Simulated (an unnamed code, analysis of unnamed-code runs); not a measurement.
# A defect in a sheet: V_Br (site 2) in monolayer Nb3SBr7, part 2 of 2

We look for the structure, spin, formation energy and gap states of neutral V_Br (site 2) in monolayer Nb3SBr7. Model: a cell of 44 host atoms with 1 Br taken out.

unnamed code; plane-wave PAW DFT, LDA and PBEsol; supercells relaxed in a periodic cell with vacuum, the primitive cell and the final single points with the Coulomb interaction cut along the normal.

So far, gap on the k-mesh (eV): step 4 (band edges against the vacuum level) 0.821.

## Step 6: Energies and states on the vacuum scale

Single points with the cut-off give energies without the images along the normal, and levels against the vacuum; the images in the plane remain.

The cell differs from the one that the last finished run ended in (c 17.000 → 34.000 Å).

The input, q0_M1.point.lda/input.yaml:

```yaml
crystal:
  lattice:
    - [13.94861656, -5.6e-07, 0.0]
    - [-6.97430779, 12.07985657, 0.0]
    - [0.0, 0.0, 34.0]
  atoms:
    - { symbol: Nb, position: [0.19150764, 0.34668835, 0.49822664] }
    - { symbol: Nb, position: [0.40051777, 0.05478276, 0.50168697] }
    - { symbol: Nb, position: [0.38726892, 0.3453468, 0.49847546] }
[... 4 atom lines left out ...]
    - { symbol: Br, position: [0.50003348, 0.2537752, 0.46251603] }
[... 14 atom lines left out ...]
    - { symbol: Nb, position: [0.70435812, 0.34513742, 0.4983769] }
[... 8 atom lines left out ...]
    - { symbol: Br, position: [0.58523638, 0.17484179, 0.54389211] }
[... 8 atom lines left out ...]
    - { symbol: Br, position: [0.82357137, 0.65827703, 0.540567] }
    - { symbol: Br, position: [0.5810668, 0.65844623, 0.54064127] }
    - { symbol: Br, position: [0.58366696, 0.91834666, 0.54215262] }
  periodic: [true, true, false]
basis:
  ecutwfc: 420
  xc_grid: 2
hamiltonian:
  xc: lda
kpoints:
  mp_grid: { grid: [1, 1, 1] }
magnetization:
  spin_polarized: true
  initial_magnetization: 1
  spin_locking: { lock_magnetization: hard }
scf:
  occupations: { method: fixed }
  max_iter: 100
output:
  forces: true
  eigenvalues: true
  eigenstates: { localisation: true }
  populations: true
  band_densities: [{ bands: [v1, v1] }, { bands: [c1, c1] }]
  write_density: true
  write_potential: true
  volumetric_format: npy
checkpoint:
  write: "../q0_M1.point.lda.run"
  compress: false
  write_wavefunctions: false
  write_every: 100000
```

Command:

```console
$ dft run input.yaml --threads 4 --pin off --max-ram 10362MiB --backend cpu --events-out ev --progress --plain --runs-dir out
```

It took 4.2 min on 4 threads of Arm Neoverse V1, shared host; peak memory 7 GiB.

With the cut-off the largest force on the relaxed structure is 0.027 eV/Å, so the structure stays at rest.

States next to the filling edge at the first k-point, on the run's own zero (eigenstates.tsv). The participation number counts the atoms that a state is spread over, of 43; bands count from 0.

```csv
spin,band,energy (eV),occupation,participation,largest share on,share
down,178,-5.740,1.00,12.1,Nb12,0.15
down,179,-5.718,1.00,9.9,Nb2,0.21
down,180,-5.647,1.00,13.2,Nb34,0.13
down,181,-5.610,1.00,15.7,Nb35,0.13
down,182,-5.568,1.00,10.3,Nb24,0.21
down,183,-5.540,1.00,15.1,Nb13,0.12
down,184,-4.752,0.00,12.2,Nb2,0.18
down,185,-4.740,0.00,21.7,Nb33,0.08
down,186,-4.678,0.00,13.2,Nb25,0.13
down,187,-4.641,0.00,15.1,Nb35,0.13
down,188,-4.228,0.00,9.8,Nb23,0.21
up,179,-5.733,1.00,16.0,Nb2,0.14
up,180,-5.698,1.00,19.6,Nb34,0.09
up,181,-5.632,1.00,17.8,Nb12,0.11
up,182,-5.582,1.00,15.5,Nb33,0.12
up,183,-5.582,1.00,10.1,Nb24,0.21
up,184,-4.850,1.00,14.3,Nb13,0.14
up,185,-4.776,0.00,13.3,Nb1,0.12
up,186,-4.757,0.00,8.5,Nb14,0.19
up,187,-4.686,0.00,10.0,Nb24,0.18
up,188,-4.274,0.00,10.0,Nb3,0.20
up,189,-3.900,0.00,11.2,Nb34,0.17
```

Under LDA at the zone centre alone, the highest filled state is spin up, spread over 14 of 43 atoms, and the lowest empty one, 0.07 eV above it, is spin up, spread over 13 of 43 atoms.

Löwdin populations of the atoms near the centre, and their excess over far atoms of the same element, which can also hold differences between inequivalent host sites (the log counts sites from 0):

```csv
atom,distance from the centre (Å),electrons,excess
Nb23,2.79,12.671,-0.039
Nb3,2.80,12.671,-0.039
Br8,3.33,7.122,0.076
Br41,3.34,7.109,0.063
Br42,3.35,7.109,0.062
Br32,3.42,7.102,0.055
Br9,3.43,7.103,0.056
S26,3.55,6.037,0.011
```

The largest moments in the atoms' spheres: Nb13 0.11, Nb34 0.11, Nb3 0.06, Nb23 0.05, Nb1 0.04, Nb25 0.04 μB.

Spin density in the ca plane at fractional y = 0.419, through the centre, with atoms of S and Br within 0.45 Å of it.

Ten even steps from '0' (-0.13 × 1e-2 e/Å³) to '9' (2.34 × 1e-2 e/Å³), each cell a mean:
```
00000000000100000265100000000000000000000000
00000000000110000166100000000000000000000000
00000000000000000011000000000000000000000000
00000000000000011000000012100000000000000000
00000000000000011000000012100000000000000000
00000000001110001011100000000000000000000000
00000000001110000299410000000000000000000000
00000000000000000266310000000000000000000000
00000000000000000011110000000000000000000000
00000000000000000000000000000000000000000000
00000000000000000001100000000000000000000000
00000000000000000122210000000000000000000000
00000000000110000288410000000000000000000000
00000000001110000178300000000000000000000000
00000000000100011000000000000000000000000000
00000000000000011000000012100000000000000000
00000000000000000000000011100000000000000000
00000000000100000022100000000000000000000000
00000000000110000287100000000000000000000000
00000000000000000144100000000000000000000000
00000000000000000000000000000000000000000000
00000000000000000000000011000000000000000000
00000000000000000000000011000000000000000000
00000000000000000011000000000000000000000000
```
Columns run along c (16.0 Å, from fractional 0.31 to 0.78 of the cell), rows up along a (13.9 Å). Atoms in or near the plane, at fractional coordinates: S at (0.55, 0.33), Br at (0.54, 0.08), S at (0.55, 0.83).

Electrostatic potential energy in the ca plane at fractional y = 0.419, through the centre, with atoms of S and Br within 0.45 Å of it. With pseudopotentials it is smooth inside the atoms' cores, unlike the true potential.

Values in eV, 13 rows by 16 columns, each cell a mean:
```
  0   0   0  -1  -5 -10 -19 -13  -3   0   0   0   0   0   0   0
  0   0   0   0  -1  -4 -10 -12 -21  -9   0   0   0   0   0   0
  0   0   0   0  -1  -3  -9 -12 -23 -10   0   0   0   0   0   0
  0   0   0  -1  -5 -11 -18 -13  -3  -1   0   0   0   0   0   0
  0   0   0  -1  -3  -5  -5  -5  -2   0   0   0   0   0   0   0
  0   0   0  -1  -1  -2  -2  -2  -1   0   0   0   0   0   0   0
  0   0   0  -1  -4  -8  -8  -7  -2   0   0   0   0   0   0   0
  0   0   0  -1  -3  -8 -19 -14  -7  -2   0   0   0   0   0   0
  0   0   0   0  -1  -2  -6 -12 -26 -13   0   0   0   0   0   0
  0   0   0   0  -3  -6 -15 -12 -14  -5   0   0   0   0   0   0
  0   0   0  -1  -5  -9 -14 -11  -4  -1   0   0   0   0   0   0
  0   0   0  -1  -1  -2  -3 -17 -25  -6   0   0   0   0   0   0
  0   0   0  -1  -2  -3  -4 -13 -19  -3   0   0   0   0   0   0
```
Columns run along c (16.0 Å, from fractional 0.31 to 0.78 of the cell; values clipped at the 3rd and 97th percentile), rows up along a (13.9 Å). Atoms in or near the plane, at fractional coordinates: S at (0.55, 0.33), Br at (0.54, 0.08), S at (0.55, 0.83).

Valence density in the ca plane at fractional y = 0.419, through the centre, with atoms of S and Br within 0.45 Å of it. It is the smooth field of the valence electrons, not physical close to the nuclei.

Ten even steps from '0' (0.0 e/Å³) to '9' (1.1 e/Å³), each cell a mean:
```
00000000000124543354221100000000000000000000
00000000000123443598422210000000000000000000
00000000000001112354457874100000000000000000
00000000000000011233489488300000000000000000
00000000000000011233479886200000000000000000
00000000000012223477434432000000000000000000
00000000000124554576311000000000000000000000
00000000000124443221000000000000000000000000
00000000000001111000000000000000000000000000
00000000000000000000000000000000000000000000
00000000000000000000000000000000000000000000
00000000000012221100000000000000000000000000
00000000000124553332100000000000000000000000
00000000000123444587421110000000000000000000
00000000000001122466446653100000000000000000
00000000000000011233489688300000000000000000
00000000000000011233479687300000000000000000
00000000000012222465445652100000000000000000
00000000000124544598421110000000000000000000
00000000000123443333222110000000000000000000
00000000000001111112478752000000000000000000
00000000000000000013794795100000000000000000
00000000000000000012797894100000000000000000
00000000000012221112356531000000000000000000
```
Columns run along c (16.0 Å, from fractional 0.31 to 0.78 of the cell), rows up along a (13.9 Å). Atoms in or near the plane, at fractional coordinates: S at (0.55, 0.33), Br at (0.54, 0.08), S at (0.55, 0.83).

Formation energy from total energies, with Br (solid Br2 (Cmce)) as references:

| total moment (μB) | formation energy (eV) |
| --- | --- |
| 1 | 2.72 |
| 3 | 3.37 |

## Step 7: The same structures under PBEsol

PBEsol on the structures relaxed with LDA shows how much of the energy belongs to the functional at a fixed structure; lattice and atoms are not at rest under it.

q0_M1.point.pbesol/input.yaml, as its differences from q0_M1.point.lda/input.yaml of step 6:

```diff
@@ -24,3 +24,3 @@
 hamiltonian:
-  xc: lda
+  xc: pbesol
 kpoints:
@@ -37,10 +37,4 @@
   eigenvalues: true
-  eigenstates: { localisation: true }
-  populations: true
-  band_densities: [{ bands: [v1, v1] }, { bands: [c1, c1] }]
-  write_density: true
-  write_potential: true
-  volumetric_format: npy
 checkpoint:
-  write: "../q0_M1.point.lda.run"
+  write: "../q0_M1.point.pbesol.run"
   compress: false
```

Run time: 3.3 min. Hardware: 4 threads; peak memory 7.4 GiB.

Formation energy from total energies, with Br (solid Br2 (Cmce)) as references:

```
total moment (μB)  formation energy (eV)
                1                   2.55
                3                   3.13
```

Against LDA the formation energy goes from 2.72 to 2.55 eV.

## Step 8: Results

```json
{"valence top of the perfect sheet below vacuum": "5.58 eV", "gap of the perfect sheet (LDA)": "0.82 eV", "largest displacement, common shift taken out": "0.17 Å", "atoms nearest to the centre": "Nb 2.79, Nb 2.80, Br 3.33, Br 3.34, Br 3.35, Br 3.42, Br 3.43 Å", "formation energy, elements as references (LDA)": "2.72 eV", "formation energy, elements as references (PBEsol)": "2.55 eV", "moment of the lowest state among those obtained": "1 μB", "levels over 0.1 eV inside the gap, on about a quarter of the atoms or fewer": "0"}
```

What this shows: Under LDA the neutral defect costs 2.72 eV against the perfect sheet and the elements' reference phases, lowest with the moment held at 1 μB; the state with 3 μB lies 0.65 eV higher. At the first k-point no level inside the gap and clear of its edges is confined to about a quarter of the atoms or fewer. Across LDA and PBEsol the formation energy spans 0.16 eV on one structure. Limits: the images lie 13.9 Å apart in the plane; semilocal functionals make the gap too small and spread bound carriers; Kohn–Sham levels are not transition levels, and excitons, strong in sheets, are left out; a free-standing sheet, no substrate.

[Logs are printed without paths, hosts, clocks, repeated set-up lines and the standing remarks that a program may print on its own settings, such as how far it seeks lower states.]

[Hosts, paths, dates, database ids (printed as entryN), source tags and the programs' standing remarks are cut or masked in the printed files.]

[Maps of the electrostatic potential energy from the unnamed code leave out the sawtooth potential of an applied field or a dipole correction, so their vacuum need not be flat.]
